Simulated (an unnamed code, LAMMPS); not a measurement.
## Liquid HfO2 at 3173 K (135 atoms): a reference run and its variants

Density of this cell: 8.15 g/cm³. The cell holds 135 atoms: 45 Hf and 90 O. Cell: a = 12.448 Å, b = 12.448 Å, c = 12.448 Å, α = 90.0°, β = 90.0°, γ = 90.0°. 135 atoms (45 Zr, 90 O) placed at random at 4.77 g/cm³, melted at 4500 K for 20 ps at fixed volume with the Morse and Coulomb pair potential with partial charges (Pedone, Malavasi, Menziani, Cormack and Segre, J. Phys. Chem. B 110, 11780 (2006)). Snapshot at the end of a hold of 20 ps at 3173 K and fixed volume. Then Zr was replaced by Hf (the potential has no terms for the new elements, so the cell is a start for a DFT relaxation). The volume was set by a measured density of the final compound.

Geometry: as built.

Reference run: Kohn-Sham DFT, PBE, PAW (set soft_2), plane waves (unnamed code), cutoff 420 eV, Γ point, gaussian smearing of 0.05 eV.

| Item | Value |
| --- | --- |
| r.m.s. force component | 1.722 eV/Å |
| pressure | -8.676 GPa |
| gap (highest filled to lowest empty level) | 0.8331 eV |
| SCF cycles | 13 |
| time | 16 s on 16 threads of AMD EPYC 9R45, shared host |

Variants, in no order:
A. functional r2SCAN (500 eV)
B. own harder PAW set (930 eV)
C. functional revPBE

**Question.** Rank the variants by how far their forces lie from the reference's, least first.

B, C, A.

| variant | Δ force, r.m.s. (meV/Å) | share of r.m.s. force (%) |
| --- | --- | --- |
| B. own harder PAW set (930 eV) | 3.70 | 0.215 |
| C. functional revPBE | 38.2 | 2.22 |
| A. functional r2SCAN (500 eV) | 113 | 6.56 |

[Hosts, paths, dates, database ids (printed as entryN), source tags and the programs' standing remarks are cut or masked in the printed files.]
